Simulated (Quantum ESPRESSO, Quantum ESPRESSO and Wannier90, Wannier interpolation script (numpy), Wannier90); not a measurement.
# Co: anisotropy of the anomalous Hall effect

The moments of Co are set along different axes. Does the Hall vector follow them, and does its size change?

Method: PBE, plane waves, spinors with spin–orbit coupling; Wannier interpolation, in Quantum ESPRESSO and Wannier90.

**What experiment says.** Anomalous Hall conductivity: 480 S/cm (counted along the magnetisation); hexagonal cobalt, as quoted in X. Wang, D. Vanderbilt, J. R. Yates and I. Souza, arXiv:0708.0858 (2007), Table II.

## Step 1: Set-up

The structure is hexagonal, space group P6_3/mmc (No. 194). Conventional cell: a = 2.507 Å, b = 2.507 Å, c = 4.070 Å, α = 90.00°, β = 90.00°, γ = 120.00°. Nearest to Co lie 12 Co at 2.50 to 2.51 Å.

The cell is taken from the Crystallography Open Database. 

## Step 2: Self-consistent run, Quantum ESPRESSO

Anomalous and spin Hall currents need spin–orbit coupling here, so the states are spinors from the start. The run fixes the density and the energy scale for the windows of the Wannier step. With the coupling on, the direction of the moments lowers the symmetry and decides which components may be finite.

Starting order: parallel moments, majority spin along (0.00, 0.00, 1.00).

scf.in

```
&control
  calculation = 'scf', prefix = 'w', outdir = './tmp', pseudo_dir = './pseudo'
/
&system
  ibrav = 0, nat = 2, ntyp = 1
  ecutwfc = 82
  occupations = 'smearing', smearing = 'fd', degauss = 0.003675
  nbnd = 55
  noncolin = .true., lspinorb = .true.
  starting_magnetization(1) = 0.159, angle1(1) = 0.0000, angle2(1) = 0.0000
/
&electrons
  conv_thr = 1e-09, mixing_beta = 0.4, mixing_mode = 'plain', electron_maxstep = 100
/
CELL_PARAMETERS angstrom
 2.50740000 0.00000000 0.00000000
 -1.25370000 2.17147210 0.00000000
 0.00000000 0.00000000 4.06990000
ATOMIC_SPECIES
 Co 1.0 Co.upf
ATOMIC_POSITIONS crystal
 Co 0.33333333 0.66666667 0.25000000
 Co 0.66666667 0.33333333 0.75000000
K_POINTS automatic
 10 10 5 0 0 0
```

Command:

```sh
OMP_NUM_THREADS=1 mpirun -n 8 pw.x -nk 8 -in scf.in > scf.out
```

The log of the run:

```text
[excerpt: banner, timings and solver notes left out]
Program PWSCF v.7.5 starts
     bravais-lattice index     =            0
     lattice parameter (alat)  =       4.7383  a.u.
     unit-cell volume          =     149.5403 (a.u.)^3
     number of atoms/cell      =            2
     number of atomic types    =            1
     number of electrons       =        34.00
     number of Kohn-Sham states=           55
[...]
Called by *egterg:
     Called by h_psi:
                                        0.00s GPU  (     244 calls)
     General routines
     Parallel routines
=------------------------------------------------------------------------------=
   JOB DONE.
=------------------------------------------------------------------------------=
=------------------------------------------------------------------------------=
   JOB DONE.
=------------------------------------------------------------------------------=
[key lines of the parts left out:]
total magnetization       =    -0.00    -0.00     3.38 Bohr mag/cell
!    total energy              =    -612.06221400 Ry
the Fermi energy is    18.7296 ev
convergence has been achieved in  10 iterations
```

Elapsed: 20 s, on 8 MPI ranks of Arm Neoverse V2, shared host; 2.7 min of CPU time.

Numbers from this step:

```
Fermi energy           : 18.73 eV
magnetization          : 0, 0, 3.38 μB
absolute magnetization : 3.73 μB
```

The run ends ferromagnetic, in the typed pattern.

## Step 3: Non-self-consistent run

This interface needs every point of a uniform mesh, without symmetry, and many empty states for the outer window.

nscf.in

```
&control
  calculation = 'nscf', prefix = 'w', outdir = './tmp', pseudo_dir = './pseudo', verbosity = 'low'
/
&system
  ibrav = 0, nat = 2, ntyp = 1
  ecutwfc = 82
  occupations = 'smearing', smearing = 'fd', degauss = 0.003675
  nbnd = 90
  noncolin = .true., lspinorb = .true.
  starting_magnetization(1) = 0.159, angle1(1) = 0.0000, angle2(1) = 0.0000
  nosym = .true., noinv = .true.
/
&electrons
  conv_thr = 1e-09, mixing_beta = 0.4, mixing_mode = 'plain', electron_maxstep = 100, diago_full_acc = .true.
/
CELL_PARAMETERS angstrom
 2.50740000 0.00000000 0.00000000
 -1.25370000 2.17147210 0.00000000
 0.00000000 0.00000000 4.06990000
ATOMIC_SPECIES
 Co 1.0 Co.upf
ATOMIC_POSITIONS crystal
 Co 0.33333333 0.66666667 0.25000000
 Co 0.66666667 0.33333333 0.75000000
K_POINTS crystal
144
 0.0000000000 0.0000000000 0.0000000000 0.00694444
 0.0000000000 0.0000000000 0.2500000000 0.00694444
 0.0000000000 0.0000000000 0.5000000000 0.00694444
 ... (the rest of the uniform mesh)
```

Command:

```sh
OMP_NUM_THREADS=1 mpirun -n 8 pw.x -nk 8 -in nscf.in > nscf.out
```

The log of the run:

```text
[excerpt: banner, timings and solver notes left out]
[banner, memory and clock lines left out]
     bravais-lattice index     =            0
     lattice parameter (alat)  =       4.7383  a.u.
     unit-cell volume          =     149.5403 (a.u.)^3
     number of atoms/cell      =            2
     number of atomic types    =            1
     number of electrons       =        34.00
     number of Kohn-Sham states=           90
     kinetic-energy cutoff     =      82.0000  Ry
     charge density cutoff     =     328.0000  Ry
     Exchange-correlation= PBE
[...]
Error in routine cdiaghg (287):
     S matrix not positive definite
 %%%%%%%%%%%%%%%%%%%%%%%%%%%%%%%%%%%%%%%%%%%%%%%%%%%%%%%%%%%%%%%%%%%%%%%%%%%%%%
     stopping ...
MPI_ABORT was invoked on rank 0 in communicator MPI_COMM_WORLD
  Errorcode: 287
NOTE: invoking MPI_ABORT causes Open MPI to kill all MPI processes.
You may or may not see output from other processes, depending on
exactly when Open MPI kills them.
"abort". This may have caused other processes in the application to be
terminated by signals sent by prterun (as reported here).
"abort". This may have caused other processes in the application to be
terminated by signals sent by prterun (as reported here).
```

Wall time 12 s (8 MPI ranks).

The run ended with an error.

The Davidson solver's overlap matrix lost its positive definiteness, a known stop of this solver when many empty states are asked for; the log doesn't name the cause. The step is repeated with the slower conjugate-gradient solver.

## Step 4: Non-self-consistent run

The step is run again.

nscf.in, as its differences from that of step 3:

```diff
@@ -13,3 +13,3 @@
 &electrons
-  conv_thr = 1e-09, mixing_beta = 0.4, mixing_mode = 'plain', electron_maxstep = 100, diago_full_acc = .true.
+  conv_thr = 1e-09, mixing_beta = 0.4, mixing_mode = 'plain', electron_maxstep = 100, diago_full_acc = .true., diagonalization = 'cg'
 /
```

The log of the run:

```text
[excerpt: banner, timings and solver notes left out]
[banner, memory and clock lines left out]
     bravais-lattice index     =            0
     lattice parameter (alat)  =       4.7383  a.u.
     unit-cell volume          =     149.5403 (a.u.)^3
     number of atoms/cell      =            2
     number of atomic types    =            1
     number of electrons       =        34.00
     number of Kohn-Sham states=           90
     kinetic-energy cutoff     =      82.0000  Ry
     charge density cutoff     =     328.0000  Ry
[...]
Band Structure Calculation
     CG style diagonalization
     c_bands:  1 eigenvalues not converged
     c_bands:  2 eigenvalues not converged
     c_bands:  3 eigenvalues not converged
     c_bands:  2 eigenvalues not converged
     End of band structure calculation
     Number of k-points >= 100: set verbosity='high' to print the bands.
     the Fermi energy is    18.7270 ev
     (compare with:    18.7296 eV, computed in scf)
     XML data file, pseudopotentials, collected wavefunctions
                                        0.00s GPU  (   67472 calls)
                                        0.00s GPU  (   67472 calls)
```

Run time: 3.2 min. Hardware: 8 MPI ranks.

## Step 5: The interface to Wannier90

Overlaps between neighbouring points give spreads and the position operator; the spin matrices serve the spin current.

pw2wan.in

```
&inputpp
  outdir = './tmp', prefix = 'w', seedname = 'w'
  write_mmn = .true., write_amn = .true., write_spn = .true., spn_formatted = .true.
/
```

Command:

```sh
OMP_NUM_THREADS=1 mpirun -n 8 pw2wannier90.x -in pw2wan.in > pw2wannier90.out
```

The log of the run:

```text
[excerpt: banner, timings and solver notes left out]
[banner, memory and clock lines left out]
     Reading nscf_save data
     ./tmp/w.save/
     IMPORTANT: XC functional enforced from input :
     Exchange-correlation= PBE
                           (   1   4   3   4   0   0   0)
     Any further DFT definition will be discarded
     Please, verify this is what you really want
     Reading collected, re-writing distributed wavefunctions
      Spin CASE ( non-collinear )
  Wannier mode is: standalone
  -----------------
  *** Reading nnkp
  -----------------
[...]
-0.000005    0.577353    0.405789  1  1  1    1.000000
[... cut ...]
  *** Compute  A projections
  Number of local k points =      144
  AMN calculated
  ---------------
  *** Compute  M
  ---------------
  Number of local k points =      144
  MMN calculated
  ------------------
  *** Compute  Spin
  ------------------
  Number of local k points =      144
  SPIN calculated
  *** Orbital terms are not computed
  *** SHC terms are not computed
  ----------------
  *** Write bands
  ----------------
  *** Plot info is not printed
  *** Parity info is not printed
  ------------
  *** Stop pp
  ------------
     Internal routines:
     Internal routines:
```

Run time: 25 s. Hardware: 8 MPI ranks.

## Step 6: Subspace and localisation

Wannier90 first disentangles the subspace, then fixes the gauge.

w.win

```
num_wann = 36
num_bands = 74
exclude_bands = 1-16
dis_win_max = 65.72
dis_froz_max = 21.73
dis_num_iter = 200
dis_conv_tol = 1e-7
dis_mix_ratio = 0.8
num_iter = 200
conv_tol = 1e-6
conv_window = 4
num_print_cycles = 50
guiding_centres = true
spinors = true
spn_formatted = true
write_u_matrices = true
begin projections
f=0.333333,0.666667,0.250000:s;p;d
f=0.666667,0.333333,0.750000:s;p;d
end projections
begin unit_cell_cart
ang
 2.50740000 0.00000000 0.00000000
 -1.25370000 2.17147210 0.00000000
 0.00000000 0.00000000 4.06990000
end unit_cell_cart
begin atoms_frac
Co 0.33333333 0.66666667 0.25000000
Co 0.66666667 0.33333333 0.75000000
end atoms_frac
mp_grid = 6 6 4
begin kpoints
 0.0000000000 0.0000000000 0.0000000000
 0.0000000000 0.0000000000 0.2500000000
 0.0000000000 0.0000000000 0.5000000000
 ... (the rest of the uniform mesh)
end kpoints
```

Command:

```sh
OMP_NUM_THREADS=1 mpirun -n 8 wannier90.x w > wannier90.out
```

The log of the run:

```text
[excerpt: banners, tables of k-points and intermediate centres left out]
                                    SYSTEM
                                    ------
                              Lattice Vectors (Ang)
                    a_1     2.507400   0.000000   0.000000
                    a_2    -1.253700   2.171472   0.000000
                    a_3     0.000000   0.000000   4.069900
                   Unit Cell Volume:      22.15958  (Ang^3)
                        Reciprocal-Space Vectors (Ang^-1)
                    b_1     2.505857   1.446757  -0.000000
[...]
 All done: wannier90 exiting
```

This step gave:

* gauge-invariant spread: 20.08 Å²
* diagonal spread: 0.02484 Å²
* off-diagonal spread: 5.987 Å²
* total spread: 26.09 Å²

## Step 7: Berry-phase sums

Now the model is summed over the zone. Several meshes show the convergence; the finer ones use the symmetry of the state to skip equivalent points.

A script takes Wannier90's subspace and gauge as they are, with no iterations of its own, and reads the exact spin matrices. Pairs of states closer than 0.02 eV are damped in the spin and orbital sums (the key broadening serves the optics alone). Meshes are rounded to multiples of the Wannier mesh, and the results are averaged over the point group, which imposes its zeros and equalities. The key l_leaves_out drops the listed p shells from the orbital operator. Vectors are given as (σ_yz, σ_zx, σ_xy). The axis is that of the majority spin, which the programs print as a positive magnetization (up less down electrons); the magnetic moment of electrons points against their spin, so papers that count along it give the other sign.

berry.in

```
seed = w
model = wannier90
reduce_mesh = true
fermi_energy = 18.72960
temperature = 300
threads = 8
electrons = 18
moments = 0.000 -0.000 1.770  -0.000 0.000 1.770
meshes = 42 42 28  90 90 60  132 132 88
outer_window = 9.59 65.72
frozen_window = 9.59 21.73
l_leaves_out = 2 5  # p shells of the metals
broadening = 0.05
plane = -0.5 -0.5 -0.0  1 0 0  0 1 0
plane_points = 61
node_window = 0.2
node_mesh = 14
```

Command:

```sh
python berry.py berry.in
```

The log of the run:

```text
Wannier interpolation of Berry-phase quantities

 bands 74, functions 36, k-points 144 (6 6 4), neighbours 8
 states in the outer window: 54 to 72; frozen: 20 to 24
 subspace: Omega_I = 20.0782 A^2 [...]; least singular value of the projections 2.57e-01; [...]; share on the trial orbitals 0.9777
 total spread 26.0904 A^2
   n      centre (A)                     spread (A^2)
   1   -0.1180    1.9414    0.9645     0.8172
   2   -0.2128    1.9283    1.0876     0.8320
   3   -0.0233    1.4876    1.5782     0.9045
   4   -0.0491    1.5114    0.4488     0.9030
   5    0.5719    1.5800    0.9862     0.8798
   6    0.5846    1.6702    1.0441     0.9050
[...]
sums are averaged over 24 operations of the point group (12 with time reversal)
 Fermi level of the model for 18 electrons at 300 K: 18.7416 eV (+12 meV from the typed one)
 model ready after 10 s

 anomalous Hall conductivity at the Fermi level (S/cm)
   mesh            T = 0: yz          zx          xy    |  T: yz          zx          xy       seconds   points summed
   42   42   28          0.0         0.0      -554.2  |         0.0         0.0      -530.2      16.4     49392
   90   90   60          0.0         0.0      -396.3  |         0.0         0.0      -467.7      10.2     31104
  132  132   88          0.0         0.0      -447.1  |         0.0         0.0      -503.0      28.8     89856
 mesh 42 42 28: spin Hall z:xy x:yz y:zx    -119.1    1263.5     -75.5; orbital    1654.8    1990.5    1902.7; Nernst   0.000   0.000  -0.328
 mesh 90 90 60: spin Hall z:xy x:yz y:zx    -115.3    1294.9    -119.5; orbital    1668.4    1987.3    1879.3; Nernst   0.000   0.000  -0.322
 mesh 132 132 88: spin Hall z:xy x:yz y:zx    -115.6    1317.1    -108.8; orbital    1660.2    1988.1    1885.9; Nernst   0.000   0.000   0.007
 largest part removed by the averaging on the shifted mesh 42 42 28 (noise of model and mesh): ahc 10, shc 64, ohc 40

 at the Fermi level, T = 300 K: states below 18.000, density of states 1.802 /eV a cell
 anomalous Nernst conductivity yz zx xy (A/(m K)):     0.000     0.000     0.007
 plasma energies xx yy zz (eV):    6.134    6.134    6.395
 spin moment of the model (muB):    0.000    0.000    3.311
 orbital moment about the atoms (muB):   0.0000   0.0000   0.1872
 spin Hall conductivity ((hbar/e) S/cm); rows current, columns field
   x         0.0        0.0        0.0
             0.0        0.0     1317.1
             0.0      108.8        0.0
   y         0.0        0.0    -1317.1
             0.0        0.0        0.0
          -108.8        0.0        0.0
   z         0.0     -115.6        0.0
           115.6        0.0        0.0
             0.0        0.0        0.0
 orbital (atom-centred) Hall conductivity ((hbar/e) S/cm); rows current, columns field
   x         0.0        0.0        0.0
             0.0        0.0     1988.1
             0.0    -1885.9        0.0
   y         0.0        0.0    -1988.1
             0.0        0.0        0.0
          1885.9        0.0        0.0
   z         0.0     1660.2        0.0
         -1660.2        0.0        0.0
             0.0        0.0        0.0
[...]
curvature map on 61 x 61 points: largest |Omega| x y z (A^2)        2.3        1.0       13.2

 touching points of neighbouring bands within 0.2 eV: 40 found (12 s; the search isn't exhaustive)
    k (fractional)              lower band  E-EF (eV)  Chern number
   0.1093   0.0504   0.0015       20      -0.199 line or unresolved
  -0.3237  -0.0002  -0.4886       18      -0.097 line or unresolved
  -0.0002  -0.3233  -0.4883       18      -0.099 line or unresolved
   0.4126  -0.0588  -0.4500       18       0.140 line or unresolved
  -0.0640  -0.0633  -0.2119       20       0.088 line or unresolved
  -0.0576   0.4149  -0.4472       18       0.152 line or unresolved
   0.0144  -0.0008   0.0065       20      -0.142 line or unresolved
   0.0009   0.4409  -0.4990       16      -0.005 line or unresolved
   0.4408   0.0007  -0.4990       16      -0.005 line or unresolved
  -0.4130   0.3540  -0.4495       18       0.142 line or unresolved
  -0.3237   0.3237   0.4886       18      -0.098 line or unresolved
  -0.3242   0.0001   0.4887       18      -0.097 line or unresolved
   0.3242  -0.3244   0.4889       18      -0.096 line or unresolved
   0.3551  -0.4138  -0.4485       18       0.145 line or unresolved
   0.0002  -0.3247   0.4890       18      -0.095 line or unresolved
   0.1016   0.0610   0.0019       20      -0.189 line or unresolved
   0.0636   0.0632   0.2112       20       0.086 line or unresolved
  -0.0179  -0.0061   0.0004       21      -0.071 line or unresolved
   0.1264  -0.0620   0.2110       20       0.086 line or unresolved
   0.0642  -0.1268   0.2112       20       0.087 line or unresolved
   0.0178   0.0062   0.0003       21      -0.071 line or unresolved
  -0.1258   0.0623   0.2094       20       0.082 line or unresolved
   0.0640   0.0632  -0.2121       20       0.087 line or unresolved
  -0.0917  -0.0728   0.0036       20      -0.182 line or unresolved
  -0.0573  -0.3561  -0.4488       18       0.145 line or unresolved
  -0.0168   0.0242  -0.0001       21      -0.070 line or unresolved
  -0.1265   0.0621  -0.2110       20       0.086 line or unresolved
  -0.0362   0.4763  -0.4998       17       0.184 line or unresolved
   0.0384  -0.4751   0.4998       17       0.182 line or unresolved
  -0.4166   0.3584   0.4454       18       0.159 line or unresolved
   0.0000   0.3335  -0.5000       17      -0.113 line or unresolved
   0.3328   0.0002  -0.5000       17      -0.117 line or unresolved
   0.4397  -0.4396  -0.4999       17      -0.003 line or unresolved
   0.3467  -0.0372   0.4998       17      -0.118 line or unresolved
  -0.3717  -0.0001  -0.5000       17      -0.027 line or unresolved
  -0.3581  -0.0578  -0.4453       18       0.158 line or unresolved
   0.3546  -0.4143   0.4483       18       0.146 line or unresolved
  -0.3555  -0.0584   0.4474       18       0.147 line or unresolved
  -0.0582  -0.3551   0.4483       18       0.146 line or unresolved
   0.0581   0.3555  -0.4480       18       0.147 line or unresolved

 done after 83 s
```

The job ended after 84 s (8 threads; peak memory 0.58 GiB).

The model could not be held against a path, so its sums are not taken as properties.

Numbers from this step:

```yaml
least_singular_value_of_the_projections: 0.2572
```

## Step 8: Self-consistent run, Quantum ESPRESSO

The moments are set along another axis, and the chain is run anew.

Starting order: parallel moments, majority spin along (0.26, 0.00, 0.97).

scf.in, as its differences from that of step 2:

```diff
@@ -9,3 +9,3 @@
   noncolin = .true., lspinorb = .true.
-  starting_magnetization(1) = 0.159, angle1(1) = 0.0000, angle2(1) = 0.0000
+  starting_magnetization(1) = 0.159, angle1(1) = 14.9998, angle2(1) = 0.0000
 /
```

Command:

```sh
OMP_NUM_THREADS=1 mpirun -n 8 pw.x -nk 8 -in scf.in > scf.out
```

The log of the run:

```text
[excerpt: banner, timings and solver notes left out]
[banner, memory and clock lines left out]
     bravais-lattice index     =            0
     lattice parameter (alat)  =       4.7383  a.u.
     unit-cell volume          =     149.5403 (a.u.)^3
     number of atoms/cell      =            2
     number of atomic types    =            1
     number of electrons       =        34.00
[...]
xc contribution           =    -112.10202220 Ry
     ewald contribution        =    -396.25135990 Ry
     total magnetization       =     0.87     0.00     3.26 Bohr mag/cell
     absolute magnetization    =     3.73 Bohr mag/cell
     convergence has been achieved in  10 iterations
     XML data file, charge density, pseudopotentials, collected wavefunctions
                                        0.00s GPU  (     704 calls)
                                        0.00s GPU  (     704 calls)
[key lines of the parts left out:]
!    total energy              =    -612.06221348 Ry
the Fermi energy is    18.7296 ev
```

Elapsed: 58 s, on 8 MPI ranks; 7.7 min of CPU time.

This step gave:

```yaml
fermi_energy: 18.73 eV
magnetization: 0.87, 0, 3.26 μB
absolute_magnetization: 3.73 μB
```

The run ends ferromagnetic, in the typed pattern.

[end of part 1 of 2]

[Logs and program files are shortened in this print: banners, set-up blocks, solver, clock and traceback lines can be left out without a mark of their own.]

[Logs are printed without paths, hosts, clocks, repeated set-up lines and the standing remarks that a program may print on its own settings, such as how far it seeks lower states.]

[Hosts, paths, dates, database ids (printed as entryN), source tags and the programs' standing remarks are cut or masked in the printed files.]

[Where a cell is said to come from a database of computed structures, the database is the Materials Project.]

[Lattice constants of own cells that a recipe calls measured were typed without a cited source.]
